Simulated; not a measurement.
# Where Al_C-Si_C puts its levels in the gap of C (Fd-3m)

Aim: at which Fermi levels does Al_C-Si_C in C (Fd-3m) change its charge? The model is a cell of 128 host atoms with 2 C taken out and 1 Al and 1 Si put in.

Method: place-levels on PBEsol runs: charge-transition levels and formation energies with image-charge correction and potential alignment at the atomic sites; PAW set soft_1.

**Measured values to reproduce.**

“Enhanced Electron Emission Performance and Air‐Surface Stability in ScO‐Terminated Diamond for Thermionic Energy Converters” (2024, pmc:11600692) quotes from earlier work for C, diamond (bulk crystal): band gap (experimental band gap used as input) 5.47 eV [Literature experimental gap used as input, no source or temperature given; indirect gap …].

## (1) The structure

The cell holds 128 atoms: 126 C, 1 Si and 1 Al. Its edges and angles: a = 10.052 Å, b = 10.052 Å, c = 10.052 Å, α = 60.0°, β = 60.0°, γ = 60.0°. It derives from C (space group Fd-3m). Nearest the centre at fractional (0.406, 0.531, 0.531): Si54 at 0.77 Å, Al85 at 0.77 Å, C55 at 1.94 Å, C53 at 1.94 Å, C84 at 1.94 Å, C86 at 1.94 Å, C78 at 1.94 Å, C61 at 1.94 Å.

Screening for the image-charge correction: ε∞ = 5.87, ε0 = 5.87, from a response run on this crystal (DFPT, PBEsol) at that run's own cell.

The cell's shortest repeat is 10.1 Å.

## (2) Charge states

A transition level is the Fermi level at which two charge states cost the same, so each charge needs its own total energy, at its own relaxed structure.

Each atom starts 0.05 Å or so off its site in a random direction: a symmetric start keeps its symmetry, and would miss off-centre moves and Jahn–Teller distortions. Forces are taken at one point at (¼, ¼, ¼). The cell holds 1 electron more than the neutral one, with a uniform background that keeps it neutral on the whole.

The sampling was tested on the host first: at the k-points planned (1x1x1 shifted 0.25 0.25 0.25) its energy lies 0.034 eV an atom from the dense-mesh value, so the final energies take a denser sampling.

One of the inputs; charge, spin and start change from state to state.

The input, qm1.relax/input.yaml:

```yaml
crystal:
  lattice:
    - [0.0, 7.10752372, 7.10752372]
    - [7.10752372, 0.0, 7.10752372]
    - [7.10752372, 7.10752372, 0.0]
  atoms:
    - { symbol: C, position: [0.0, 0.0, 0.0] }
    - { symbol: C, position: [0.0625, 0.0625, 0.0625] }
[... 43 atom lines left out ...]
    - { symbol: C, position: [0.3125, 0.3125, 0.5625] }
[... 1 atom line left out ...]
    - { symbol: C, position: [0.3125, 0.3125, 0.8125] }
[... 3 atom lines left out ...]
    - { symbol: C, position: [0.3125, 0.5625, 0.3125] }
    - { symbol: C, position: [0.25, 0.5, 0.5] }
    - { symbol: Si, position: [0.3125, 0.5625, 0.5625] }
    - { symbol: C, position: [0.25, 0.5, 0.75] }
    - { symbol: C, position: [0.3125, 0.5625, 0.8125] }
[... 3 atom lines left out ...]
    - { symbol: C, position: [0.3125, 0.8125, 0.3125] }
    - { symbol: C, position: [0.25, 0.75, 0.5] }
    - { symbol: C, position: [0.3125, 0.8125, 0.5625] }
[... 14 atom lines left out ...]
    - { symbol: C, position: [0.5, 0.25, 0.5] }
    - { symbol: C, position: [0.5625, 0.3125, 0.5625] }
    - { symbol: C, position: [0.5, 0.25, 0.75] }
[... 3 atom lines left out ...]
    - { symbol: C, position: [0.5, 0.5, 0.25] }
    - { symbol: C, position: [0.5625, 0.5625, 0.3125] }
    - { symbol: Al, position: [0.5, 0.5, 0.5] }
    - { symbol: C, position: [0.5625, 0.5625, 0.5625] }
    - { symbol: C, position: [0.5, 0.5, 0.75] }
[... 3 atom lines left out ...]
    - { symbol: C, position: [0.5, 0.75, 0.25] }
[... 1 atom line left out ...]
    - { symbol: C, position: [0.5, 0.75, 0.5] }
[... 34 atom lines left out ...]
    - { symbol: C, position: [0.8125, 0.8125, 0.8125] }
  host:
    repeats: [4, 4, 4]
    atoms:
      - { symbol: C, position: [0.0, 0.0, 0.0] }
      - { symbol: C, position: [0.25, 0.25, 0.25] }
total_charge: -1
basis:
  ecutwfc: 420
  xc_grid: 2
hamiltonian:
  xc: pbesol
  pseudopotentials: { kind: paw, paw: { folder: soft_1 }, xc_functional: pbe }
kpoints:
  mp_grid: { grid: [1, 1, 1], shift: [0.25, 0.25, 0.25] }
scf:
  occupations: { method: fixed }
  max_iter: 60
output:
  forces: true
  charged_corrections:
    epsilon: 5.87
    static_epsilon: 5.87
    defect_position: [0.40625, 0.53125, 0.53125]
relax:
  f_tol: 0.02
  max_steps: 80
  random_displacement: { amplitude: 0.05, seed: 2720 }
checkpoint:
  write: "../qm1.relax.run"
  compress: false
  write_wavefunctions: true
  write_every: 100000
```

The run is started by

```
$ dft run input.yaml --threads 4 --pin off --max-ram 7536MiB --backend cpu --events-out ev --progress --plain --runs-dir out
```

Defect states can disperse in a cell of this size, so the energy is taken again at a 2×2×2 shifted mesh, on the relaxed structure.

The run of this state that the levels use, under PBEsol:

The input, qm1.point/input.yaml:

```yaml
crystal:
  checkpoint: "../qm1.relax.run"
  host: checkpoint
total_charge: -1
basis:
  ecutwfc: 420
  xc_grid: 2
hamiltonian:
  xc: pbesol
  pseudopotentials: { kind: paw, paw: { folder: soft_1 }, xc_functional: pbe }
kpoints:
  mp_grid: { grid: [2, 2, 2], shift: [0.5, 0.5, 0.5] }
scf:
  occupations: { method: fermi_dirac, width: 0.01 }
  max_iter: 60
output:
  forces: true
  eigenvalues: true
  charged_corrections:
    epsilon: 5.87
    static_epsilon: 5.87
    defect_position: [0.40625, 0.53125, 0.53125]
  eigenstates: { localisation: true }
  populations: true
  band_densities: [{ bands: [v1, v1] }, { bands: [c1, c1] }]
  write_density: true
  write_potential: true
  volumetric_format: npy
checkpoint:
  read: "../qm1.relax.run"
  write: "../qm1.point.run"
  compress: false
  write_wavefunctions: false
  write_every: 100000
```

Relaxations under PBEsol at one point at (¼, ¼, ¼); times on 4 threads of Arm Neoverse V2, shared host:

```
charge  moment (μB)  occupations    outcome  steps  largest displacement against the far atoms (Å)     time
    −1            0        fixed  converged      8                                            0.40     97 s
     0            1        fixed  converged     11                                            0.68  4.4 min
    +1            0        fixed  converged     12                                            1.00  2.4 min
```

Single points under PBEsol at a 2×2×2 shifted mesh; times on 4 threads of Arm Neoverse V2, shared host:

```
charge  moment (μB)  occupations    outcome     time
    −1            0  fermi-dirac  converged  1.8 min
     0            1  fermi-dirac  converged  3.8 min
    +1            0  fermi-dirac  converged     97 s
```

Distances (Å) from the ideal centre to the nearest atoms after relaxation with PBEsol:

```
charge  moment (μB)       1.       2.      3.      4.      5.      6.
    −1            0  Si 0.84  Al 1.17  C 2.13  C 2.13  C 2.13  C 2.20
     0            1  Si 0.68  Al 1.45  C 2.08  C 2.08  C 2.09  C 2.17
    +1            0  Si 0.45  Al 1.76  C 2.03  C 2.03  C 2.04  C 2.05
```

## (3) Levels against the band edges, PBEsol

A charged cell interacts with its images and the background, and its potential has another zero than the host's. place-levels removes the first by a point-charge model, screened by the static dielectric constant since the ions have relaxed around the charge, and the second by comparing potentials at atoms far from the defect.

The host is a run of the defect-free crystal in the same cutoffs, grids and k-points, so that basis and sampling errors cancel in part in the differences. The host is run in a cell of 2 atoms on a matching mesh. Its band edges are searched through the zone by a band path, so the gap is smaller than, or equal to, that on the mesh. Chemical potentials are energies per atom of C (diamond), Al (fcc) and Si (diamond), run with the same functional and cutoff. Carbon is taken as diamond, which semilocal functionals can put about 0.1 eV an atom over graphite.

The input, levels.point.yaml:

```yaml
host:
  run: host.point.run
states: [qm1.point.run, q0_M1.point.run, qp1.point.run]
geometry_from:
  qm1.point.run: qm1.relax.run
  q0_M1.point.run: q0_M1.relax.run
  qp1.point.run: qp1.relax.run
  host.point.run: host.relax.run
chemical_potentials:
  C:
    energy: -246.668769
    dataset: "<sha256 of the dataset>"
  Al:
    energy: -524.554572
    dataset: <sha256 of the dataset>
  Si:
    energy: -621.49341
    dataset: <sha256 of the dataset>
epsilon: 5.87
static_epsilon: 5.87
vertical:
  - { from: qm1.point.run, to: qm1.point_neutral.run }
  - { from: qp1.point.run, to: qp1.point_neutral.run }
```

The run is started by

```
$ dft place-levels levels.point.yaml -- --threads 4 --pin off --max-ram 7536MiB
```

Numbers of over 12 decimals in the logs are rounded to 6 here.

Output:

```text
[... repeated set-up lines and file paths are left out, and long positions are rounded to six places ...]
(+1/0) 2.202 eV above the valence edge, 1.818 eV under the conduction edge
(0/-1) 2.707 eV above the valence edge, 1.313 eV under the conduction edge
formation energy of charge +1: +11.930 eV with the Fermi level at the valence edge
formation energy of charge 0: +14.132 eV with the Fermi level at the valence edge
formation energy of charge -1: +16.839 eV with the Fermi level at the valence edge
vertical -1 to 0: no energy, since no alignment is typed
  the change from vertical[0].from (qm1.point.run) to vertical[0].to (qm1.point_neutral.run): by its potential at epsilon 5.87 it stands at 0.442 0.528 0.528, with an rms radius of about 1.8 Å (1.5 0.6 0.6 Å across the planes of the cell's vectors); [...]
vertical +1 to 0: no energy, since no alignment is typed
  the change from vertical[1].from (qp1.point.run) to vertical[1].to (qp1.point_neutral.run): by its potential at epsilon 5.87 it stands at 0.516 0.513 0.512, with an rms radius of about 2.0 Å (1.5 0.9 0.9 Å across the planes of the cell's vectors); [...]
  edges by pbesol, gap 4.020 eV; the host is sampled to repeats of 20.10 Å
  the defect's cells are sampled to repeats of 20.10 Å, like sampling
  charge +1: -32227.9159 eV with its correction of +0.603 eV, at epsilon 5.87, aligned at sites: +0.1084 eV, mean over 42 atomic sites at or beyond 5.03 Å from the defect at [0.4063, 0.5313, 0.5313], with -0.007704 for the charge's moments and without [...]
  charge 0: +0.000 eV for its dipole among its images, +0.015 omitted
  charge -1: -32195.9400 eV with its correction of +0.201 eV, at epsilon 5.87, aligned at sites: +0.1947 eV, mean over 42 atomic sites at or beyond 5.03 Å from the defect at [0.4063, 0.5313, 0.5313], with -0.002227 for the charge's moments and without [...]
  of states[2] (qp1.point.run): it parts from the run at its places by a charge that spreads by about 1.5 Å along one vector (1.4 Å or more is wide), by its potential at epsilon 5.87, taken for that of held ions (one typed too small widens it), where the cell [...]
  of states[0] (qm1.point.run): it parts from the run at its places by a charge that spreads by about 1.5 Å along one vector (1.4 Å or more is wide), by its potential at epsilon 5.87, taken for that of held ions (one typed too small widens it), where the cell [...]
  of vertical[0].from (qm1.point.run): it parts from the run at its places by a charge that spreads by about 1.5 Å along one vector (1.4 Å or more is wide), by its potential at epsilon 5.87, taken for that of held ions (one typed too small widens it), where [...]
  of vertical[1].from (qp1.point.run): it parts from the run at its places by a charge that spreads by about 1.5 Å along one vector (1.4 Å or more is wide), by its potential at epsilon 5.87, taken for that of held ions (one typed too small widens it), where [...]
```

It took 0.42 s on 4 threads of Arm Neoverse V2, shared host.

Levels between the charges placed, in eV above the valence top:

```
        gap (eV)  (+1/0)  (0/−1)
PBEsol      4.02    2.20    2.71
```

Corrections by state:

```
charge  moment (μB)  image terms and alignment (eV)  band filling (eV)  ε used  over the lowest of its charge, as the program ranks them, band filling apart (eV)
    +1          0.0                           0.603                  -    5.87                                                                              0.000
     0          1.0                           0.000                  -       -                                                                              0.000
    −1          0.0                           0.201                  -    5.87                                                                              0.000
```

The charged structures listed were also run neutral, and place-levels reads from each pair, by the potential or the spins, how wide the charge is by which they differ; that can be the carrier of either run.

```
charge  rms radius (Å)  spread where it is widest against the cell (Å)  wide from (Å)  reading
    +1             2.0                                            1.53           1.42     wide
    −1             1.8                                            1.53           1.42     wide
```

The neutral runs of these pairs need not share the spin of the lowest neutral state, and very wide values only mean spread over the cell.

From the program's caveats on the states, each cut to its opening words:

- charge +1, −1: it parts from the run at its places by a charge that spreads by about 1.5 Å along one vector (1.4 Å or more is wide), by its potential at epsilon 5.87, taken [...]
- charge +1: the far atoms show a dipole or second moment of the defect's charge, for which the correction takes or leaves out 0.091 eV: further moments aren't read, and [...]

Chemical potentials of the elements' reference phases, run alike. Formation energies (elemental references), with the Fermi level at the valence top and at the conduction bottom (gap 4.02 eV):

```
charge  at valence top (eV)  at conduction bottom (eV)  correction included (eV)
    +1                11.93                      15.95                      0.60
     0                14.13                      14.13                      0.00
    −1                16.84                      12.82                      0.20
```

(Fermi level (eV), lowest formation energy (eV)): (0.00, 11.93), (0.37, 12.30), (0.73, 12.66), (1.10, 13.03), (1.46, 13.39), (1.83, 13.76), (2.19, 14.12), (2.56, 14.13), (2.92, 13.91), (3.29, 13.55), (3.65, 13.18), (4.02, 12.82)

## (4) Effect of the sampling

The relaxations' own energies give the levels at their sampling, for comparison.

The input, levels.relax_mesh.yaml:

```yaml
host:
  run: host.relax.run
states: [qm1.relax.run, q0_M1.relax.run, qp1.relax.run]
chemical_potentials:
  C:
    energy: -246.668769
    dataset: "<sha256 of the dataset>"
  Al:
    energy: -524.554572
    dataset: <sha256 of the dataset>
  Si:
    energy: -621.49341
    dataset: <sha256 of the dataset>
```

The run is started by

```
$ dft place-levels levels.relax_mesh.yaml -- --threads 4 --pin off --max-ram 7536MiB
```

Output:

```text
(+1/0) 2.253 eV above the valence edge, 1.758 eV under the conduction edge
(0/-1) 2.841 eV above the valence edge, 1.169 eV under the conduction edge
formation energy of charge +1: +11.814 eV with the Fermi level at the valence edge
formation energy of charge 0: +14.067 eV with the Fermi level at the valence edge
formation energy of charge -1: +16.908 eV with the Fermi level at the valence edge
  edges by pbesol, gap 4.011 eV; the host is sampled to repeats of 10.05 Å
[... the lines on each state left out ...]
```

The job ended after 0.14 s (4 threads).

Levels between neighbouring charges, in eV above the valence top:

```
                        gap (eV)  (+1/0)  (0/−1)
one point at (¼, ¼, ¼)      4.01    2.25    2.84
  a 2×2×2 shifted mesh      4.02    2.20    2.71
```

Going from one point at (¼, ¼, ¼) to a 2×2×2 shifted mesh moves the levels that carry no band-filling term by up to 0.13 eV and formation energies against the elements by up to 0.12 eV.

## (5) Outcome

* gap of the host: 4.02 eV (PBEsol)
* level (plus 1/0): 2.20 eV above the valence top
* level (0/minus 1): 2.71 eV above the valence top
* lowest of the charges placed, just above the valence top (0.02 eV): +1
* lowest of the charges placed, just below the conduction bottom (0.02 eV): −1
* lowest formation energy at mid-gap of the charges run, elemental references: 13.94 eV

Of the charges placed (−1, 0 and +1), the lowest changes at 2.20 eV (+1/0) and 2.71 eV (0/−1) above the valence top, in a gap of 4.02 eV. Charges above +1 and below −1 were not placed, so these runs say nothing of levels that involve them. States placed: +1 at 0 μB; 0 at 1 μB; −1 at 0 μB. Other spin states or structures, where not listed, weren't placed. Al and Si is taken at its element; compounds, which aren't counted here, bound the chemical potentials and would shift these formation energies. Going from one point at (¼, ¼, ¼) to a 2×2×2 shifted mesh moves the levels that carry no band-filling term by up to 0.13 eV and formation energies against the elements by up to 0.12 eV. Keep in mind: PBEsol makes the gap too small and tends to spread out bound carriers; force components of up to 0.18 eV/Å remain in a run at the final settings.

Calculation against experiment:

| quantity | measured | PBEsol |
| --- | --- | --- |
| band gap (least gap of the host) (eV) | 5.47 | 4.02 (-1.45 eV) |

Measured values from pmc:11600692 (2024).

**Verdict.** The band gap is off by -1.45 eV: a clear miss. Local and semilocal functionals usually give gaps below the measured ones. Zero-point and thermal motion shift the measured gap.

[Logs are printed without paths, hosts, clocks, repeated set-up lines and the standing remarks that a program may print on its own settings, such as how far it seeks lower states.]

[Hosts, paths, dates, database ids (printed as entryN), source tags and the programs' standing remarks are cut or masked in the printed files.]

[Where a table of states has a column of steps, it counts the stored structures, which are thinned; the runs took as many ionic steps or more.]

[A defect's name tells the site on which it was built; relaxed atoms can leave that site.]

[For some hosts the program warned that the k-mesh of the response run may be too coarse for force constants and the static dielectric constant; such warnings are not shown here.]
